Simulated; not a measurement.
# Predicting a coupling of CaV2O5 from a short series in U

How does one exchange coupling of CaV2O5 follow the Hubbard U? One row of the series is withheld as a test of the fit.

Main program and level: unnamed code; PBEsol with U = 3.2 eV on V d; plane-wave spin-polarised DFT, collinear, default PAW files, exchange couplings from one run's states.

In doubt: warnings of the run leave room for a lower electronic state (in some of the runs), so energies may not be the lowest and differences between runs may mislead.

### 1. Set-up

The structure is orthorhombic, space group Pmmn (No. 59). Conventional cell: a = 3.573 Å, b = 11.333 Å, c = 4.958 Å, α = 90.00°, β = 90.00°, γ = 90.00°. Ca has 8 O at 2.33 to 2.54 Å nearest. Nearest to V lie 5 O at 1.66 to 1.98 Å. O has 2 V at 1.91 Å and 2 Ca at 2.33 Å nearest. O has 3 V at 1.94 to 1.98 Å and 1 Ca at 2.54 Å nearest. Nearest to O lie 1 V at 1.66 Å and 2 Ca at 2.51 Å. Farther neighbours and most contacts between anions are not listed.

### 2. The reference run

input.yaml

```yaml
crystal:
  lattice:
    - [3.57288674, 0.0, 0.0]
    - [0.0, 11.33323041, 0.0]
    - [0.0, 0.0, 4.95768677]
  atoms:
    - { symbol: Ca, position: [0.5, 0.0, 0.14977325] }
    - { symbol: Ca, position: [0.0, 0.5, 0.85022675] }
    - { symbol: V, position: [0.0, 0.84654284, 0.61243762], spin: 0.7 }
    - { symbol: V, position: [0.5, 0.65345716, 0.38756238], spin: -0.7 }
    - { symbol: V, position: [0.5, 0.34654284, 0.38756238], spin: 0.7 }
    - { symbol: V, position: [0.0, 0.15345716, 0.61243762], spin: -0.7 }
    - { symbol: O, position: [0.5, 0.5, 0.54855553] }
    - { symbol: O, position: [0.0, 0.0, 0.45144447] }
    - { symbol: O, position: [0.5, 0.82433286, 0.46681712] }
    - { symbol: O, position: [0.0, 0.67566714, 0.53318288] }
    - { symbol: O, position: [0.5, 0.17566714, 0.46681712] }
    - { symbol: O, position: [0.0, 0.32433286, 0.53318288] }
    - { symbol: O, position: [0.0, 0.12616561, 0.94228361] }
    - { symbol: O, position: [0.5, 0.37383439, 0.05771639] }
    - { symbol: O, position: [0.5, 0.62616561, 0.05771639] }
    - { symbol: O, position: [0.0, 0.87383439, 0.94228361] }
magnetization:
  spin_polarized: true
kpoints:
  mp_grid: { grid: [8, 4, 6] }
  band_path:
    path:
      - [0.0, 0.0, 0.0]
      - [0.5, 0.0, 0.0]
      - [0.5, 0.5, 0.0]
      - [0.0, 0.0, 0.0]
      - [0.0, 0.0, 0.5]
      - [0.5, 0.5, 0.5]
      - [0.0, 0.5, 0.0]
    npoints: 11
hamiltonian:
  xc: pbesol
  hubbard:
    sites: [{ species: V, l: d, u_eff: 3.2, starting_ns: occupation_matrices }]
scf:
  occupations: { method: fermi_dirac, width: 0.1 }
  lower_state_search: "off"
output:
  write_bands: true
  eigenstates:
    nscf_kmesh: { grid: [10, 4, 8] }
    top_band: c132
    exchange_couplings: { magnetic: [{ species: V }] }
checkpoint:
  read: ground.run
```

Command:

```sh
$ dft run input.yaml --threads 32 --pin off --max-ram 143360MiB --backend cuda --events-out ev --progress --plain --runs-dir out
```

Numbers of over 12 decimals in the logs are rounded to 6 here.

What it wrote:

```text
[...]
k-point 59 ↓: bands = ["-57.0757", "-57.0757", "-56.0779", "-56.0779", "-31.4099", "-31.4099", "-30.9964", "-30.9964", "-30.9295", "-30.9295", "-30.8686", "-30.8686", "-30.7957", "-30.7957", "-29.7140", "-29.7140", "-29.6156", "-29.6156", "-12.3866", "-12.3866", "-12.0309", "-12.0309", "-11.9992", "-11.9992", "-9.7878", "-9.7878", "-9.7547", "-9.7547", "-9.3078", "-9.3078", "-9.1351", "-9.1351", "-8.7509", "-8.7509 [...]
Occupation matrices written to <dir>
[key lines of the parts left out:]
SCF converged after 13 iterations
```

Wall time 62 s (1 × NVIDIA GB200 with 32 threads of Arm Neoverse V2, shared host); peak memory 7.7 GiB; 12 min of CPU time.

The state is antiferromagnetic, the couplings are taken by the formula for constrained moments, and E = −Σ J_ij e_i·e_j over ordered pairs of unit vectors. The series follows the V–V pairs at 3.48 Å that are the strongest in this run. The other runs read the same saved state with another U_eff and converge it again.

### 3. The series

| U (eV) | J (meV) | mean-field temperature (K) | largest moment (μB) | cheapest rotation on the mesh | gap |
| --- | --- | --- | --- | --- | --- |
| 0 | -11.23 | 142 | 0.60 | negative | open |
| 1.92 | ? | ? | ? | ? | ? |
| 3.2 | -6.356 | 73.4 | 0.70 | negative | open |
| 4.48 | -5.085 | 61.0 | 0.72 | negative | open |

The cheapest rotation is the lowest energy of a small turn of the moments; a negative one marks a state that is not the lowest by its couplings. Wanted: J at U = 1.92 eV.

### 4. The fit

As a first guess: antiferromagnetic exchange by virtual hops, direct or through an anion, goes as t²/(U + Δ) in its simplest form, with a hopping t and an offset Δ that U does not change. Then 1/|J| is a straight line in U: 1/|J| = a + b U.

| x = U | y = 1/\|J\| | x − x̄ | y − ȳ | fit |
| --- | --- | --- | --- | --- |
| 0 | 0.08905 | -2.56 | -0.0586 | 0.08751 |
| 3.2 | 0.1573 | 0.640 | 0.00965 | 0.1627 |
| 4.48 | 0.1967 | 1.92 | 0.0490 | 0.1928 |

With x̄ = 2.56 and ȳ = 0.1477, least squares gives b = Σ(x − x̄)(y − ȳ)/Σ(x − x̄)² = 0.02350 and a = ȳ − b x̄ = 0.08751. At x = 1.92 the line gives y = 0.1326, so J = -7.54 meV.

### 5. Summary of results

```
J predicted by the fit                     : -7.54 meV
J of the withheld run                      : -8.24 meV
mean-field temperature of the withheld run : 92.1 K
largest moment of the withheld run         : 0.670 μB
its cheapest rotation and gap              : negative, open
```

The fit predicts -7.54 meV, and the withheld run gave -8.24 meV: a miss of 8.5 %. The line holds the rows used within 4 % of J. No offset Δ is read from this fit. In 4 of the 4 runs the program gave no Tyablikov temperature (state not lowest). In every row the state is not the lowest by its own couplings, so another order may lie lower. Where the cheapest rotation is negative the state is not the lowest by its own couplings, or nearly so, and the mean-field temperature can be that of another order; the fit is made on J alone.

Caveats: Temperatures are mean-field values for classical spins, which lie above the model's own transition. Against total energies, these couplings put the other orders at 0.074 meV («antiferro q=(0,0,1/2) +−−++−−+», self-consistent 0.035), 4.7 meV («ferro ++++», self-consistent 4.3), 7.0 meV («antiferro q=(0,1/2,1/2) +−−++−−+», self-consistent 7.0) and 14 meV («antiferro +−−+», self-consistent 14) a magnetic atom above «antiferro +−+−» (free energies at a smearing of 0.1 eV; pairs out to 8.6 Å, the last 1 Å of which moves the sums by up to 0.023 meV; q in fractions of the reciprocal vectors of the smallest cell). The cell is a computed entry of a database, at its computed volume; whether it is the phase that this substance takes at low temperature was not checked, so the results belong to this structure alone. The program's own search for lower states was off in the run that this rests on.

[Logs and program files are shortened in this print: banners, set-up blocks, solver, clock and traceback lines can be left out without a mark of their own.]

[Logs are printed without paths, hosts, clocks, repeated set-up lines and the standing remarks that a program may print on its own settings, such as how far it seeks lower states.]

[Hosts, paths, dates, database ids (printed as entryN), source tags and the programs' standing remarks are cut or masked in the printed files.]

[Where a cell is said to come from a database of computed structures, the database is the Materials Project.]
